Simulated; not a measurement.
# S_N in Li9S3N (Pm-3m), charge +1, part 2 of 2

One charge state (+1) of a antisite in Li9S3N (Pm-3m), run in a cell of 104 host atoms with 1 N taken out and 1 S put in.

Plane-wave PAW DFT, PBEsol and LDA; relaxation and single points of a defect supercell at fixed charge in a uniform background.

So far. Step 3 (Levels and charges at this geometry): Under PBEsol at the first k-point of a 2×2×2 shifted mesh, the highest filled state is spread over 19 of 104 atoms, and the lowest empty one, 3.00 eV above it, is spread over 91 of 104 atoms.

## 4. Single point on the relaxed structure, LDA

LDA on the same structure is run to see how far the result rests on the functional, though not on the errors that semilocal functionals share; the sampling changes too, to one point at (¼, ¼, ¼), so differences hold both changes. This run also reports how far each state near the gap is spread.

The sampling is now one point at (¼, ¼, ¼).

Input file qp1.lda/input.yaml:

```yaml
crystal:
  checkpoint: "../qp1.relax.run"
  host: checkpoint
total_charge: 1
basis:
  ecutwfc: 420
  xc_grid: 2
hamiltonian:
  xc: lda
kpoints:
  mp_grid: { grid: [1, 1, 1], shift: [0.25, 0.25, 0.25] }
scf:
  occupations: { method: fermi_dirac, width: 0.01 }
  max_iter: 60
output:
  forces: true
  eigenvalues: true
  charged_corrections:
    epsilon: 4.54
    static_epsilon: 11.18
    defect_position: [0.5, 0.5, 0.5]
  eigenstates: { localisation: true }
  populations: true
  band_densities: [{ bands: [v1, v1] }, { bands: [c1, c1] }]
  write_density: true
  write_potential: true
  volumetric_format: npy
checkpoint:
  write: "../qp1.lda.run"
  compress: false
  write_wavefunctions: false
  write_every: 100000
```

Started as:

```bash
> dft run input.yaml --threads 4 --pin off --max-ram 7536MiB --backend cpu --events-out ev --progress --plain --runs-dir out
```

It took 42 s on 4 threads of Arm Neoverse V1, shared host; peak memory 2 GiB; 2.7 min of CPU time.

Under LDA at one point at (¼, ¼, ¼) the largest force component on this structure is 0.03 eV/Å.

Under LDA at one point at (¼, ¼, ¼), the highest filled state is spread over 19 of 104 atoms, and the lowest empty one, 3.00 eV above it, is spread over 91 of 104 atoms.

Smooth density of the highest filled band in the ac plane at fractional y = 0.500, through the centre, with atoms of S and N within 0.45 Å of it.

Ten steps, logarithmic in the rise over the least value, from '_' (0.00 Å⁻³) to '@' (0.16 Å⁻³), each cell a mean:
```
##**==::..__________..::--==**@@@@%%++--::____________..--++**
====--::..____________..::--++**##**==--..____________..::--==
::::....________________..::--======--..________________....::
..________________________....::::::..____..::::..__________..
______________......____________________..------..____________
____________..____..____________________..----....::..________
____________....__..______________________....::----::________
..____________..____________________________..::--::..______..
::....________________________________________....______..::::
==--::....____________________________________________::--==++
##++==--::..________________________________________::--++##%%
@@%%**==::..______________________________________..::==++%%@@
@@@@##++--..______________________________________..::--==**##
****++==::..________________________________________..::----++
--==--::..______________________________________________..::--
......______......________________________________________....
__________::----::__________________________......____________
________..::--::__::..____________________....__....__________
__________......----::..__________________....__....__________
______________::----..______......__________....______________
......________......____..::----::::..____________________....
--::::..______________..--==++++==--::..______________..::::--
**++--::..__________..::==**%%%%##==--::..____________..--==++
##**==::..__________..::==**@@@@%%##==--..__________..::--++##
```
Columns run along a (10.9 Å), rows up along c (10.9 Å). Atoms in or near the plane, at fractional coordinates: S at (0.25, 0.25), N at (0.00, 0.00), S at (0.25, 0.75), N at (0.00, 0.50), S at (0.75, 0.25), N at (0.50, 0.00), S at (0.75, 0.75), S at (0.50, 0.50).

From the caveats of place-levels on the PBEsol run of this state at a 2×2×2 shifted mesh, each cut to its opening words:

- charge +1: it parts from the run at its places by a charge that spreads by about 4.3 Å along one vector (1.9 Å or more is wide), by its potential at epsilon 4.54, taken [...]
- charge +1: its displacements don't fall off away from the defect: farther atoms stand 0.024 Å off the host's places

## 5. Outcome

| Property | Result |
| --- | --- |
| charge | +1 |
| total moment | none, the run has no spin polarisation |
| energy gained in the first finished relaxation of this state as set up | 3.11 eV, from the randomly displaced start |
| largest displacement from the ideal sites (PBEsol) | 0.28 Å |
| neighbours of S104 (PBEsol) | Li 2.32, Li 2.33, Li 2.33, Li 2.33, Li 2.33, Li 2.33, Li 2.33, Li 2.33 Å |
| move of S104 off its site | 0.00 Å |
| highest filled state at the first k-point (PBEsol, 2×2×2 shifted mesh) | spread over 19 of 104 atoms |
| lowest empty state at the first k-point (PBEsol, 2×2×2 shifted mesh) | 3.00 eV above it, spread over 91 of 104 atoms |
| highest filled state at the first k-point (LDA, one point at (¼, ¼, ¼)) | spread over 19 of 104 atoms |
| lowest empty state at the first k-point (LDA, one point at (¼, ¼, ¼)) | 3.00 eV above it, spread over 91 of 104 atoms |

In words: At charge +1 the cell relaxes by 3.11 eV from its start (a figure that depends in part on that start) in its first finished relaxation; after the last one (PBEsol) atoms stand up to 0.28 Å from the ideal sites; at the first k-point (PBEsol, 2×2×2 shifted mesh) the highest filled state is spread over 19 of 104 atoms and the lowest empty one lies 3.00 eV above it. place-levels (PBEsol) holds charge +1 at 0 μB, and puts (+1/0) at 2.44 eV (with band filling) above the valence top, with a gap of 2.37 eV. The energy fell by 3.106 eV from the randomly displaced start; against the sites as typed, Li3 ends farthest off, by 0.28 Å, once the mean shift is taken out. Against a neutral run at the same places, place-levels reads the difference in charge as wide (4.29 Å where it is widest against the cell, wide from 1.89 Å); the carrier so read can be that of either run. Limits (PBEsol results): PBEsol makes the gap too small and tends to spread out bound carriers.

[Logs are printed without paths, hosts, clocks, repeated set-up lines and the standing remarks that a program may print on its own settings, such as how far it seeks lower states.]

[Hosts, paths, dates, database ids (printed as entryN), source tags and the programs' standing remarks are cut or masked in the printed files.]

[A defect's name tells the site on which it was built; relaxed atoms can leave that site.]

[For some hosts the program warned that the k-mesh of the response run may be too coarse for force constants and the static dielectric constant; such warnings are not shown here.]
